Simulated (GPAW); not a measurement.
Entries from a set of simulations; values are calculated unless marked as measured.

## Dielectric function and optical constants of BaF2 (Frankdicksonite)

It takes space group Fm-3m (No. 225, cubic). The conventional cell has a = 6.200 Å, b = 6.200 Å, c = 6.200 Å, α = 90.00°, β = 90.00°, γ = 90.00°. Ba has 8 F at 2.68 Å nearest. Nearest to F lie 4 Ba at 2.68 Å. Farther neighbours and most contacts between anions are not listed.

```
method                                                                                           : DFT, LDA, plane-wave PAW (GPAW data sets), scalar-relativistic, RPA, optical limit (and 2 further levels or steps)
program                                                                                          : GPAW 26.7.0
settings of one run                                                                              : response mesh 8×8×8, line width 0.15 eV, local field cutoff 50 eV, cutoff 500 eV, RPA kernel
cost                                                                                             : 3 runs, 1.9 min in all on 1 thread of Arm Neoverse V1, shared host (the runs of this entry)
notes                                                                                            : In this version of GPAW the matrix elements of the optical limit are incomplete, which can lower ε − 1 by up to a tenth where first-row anions or d states rule, and shift it by more in d metals. Excitons and phonon-assisted transitions are missing; LDA gaps are as a rule too small, which pulls the onset down and ε∞ up. Distinct maxima of Im ε, read by a parabola through the highest points, lie at 9.68 eV (3.9), 10.43 eV (3.2) and 11.87 eV (2.3). Spin-orbit coupling is left out although heavy atoms are present.
electronic dielectric constant ε∞, mean over x, y and z (by symmetry where fewer were run) (RPA) : 2.32
main peak of Im epsilon, first axis                                                              : 9.68 eV
```

At this level (LDA, RPA) BaF2 has ε∞ = 2.32 and n = 1.52 at 1550 nm, and Im ε peaks at 9.7 eV. On the mesh the gap is 6.40 eV and the least direct gap 6.49 eV, so on this mesh the band edges lie at different points.

[Machine, clock and banner lines and Python warnings are left out of the logs.]

[Logs are printed without paths, hosts, clocks, repeated set-up lines and the standing remarks that a program may print on its own settings, such as how far it seeks lower states.]

[Hosts, paths, dates, database ids (printed as entryN), source tags and the programs' standing remarks are cut or masked in the printed files.]
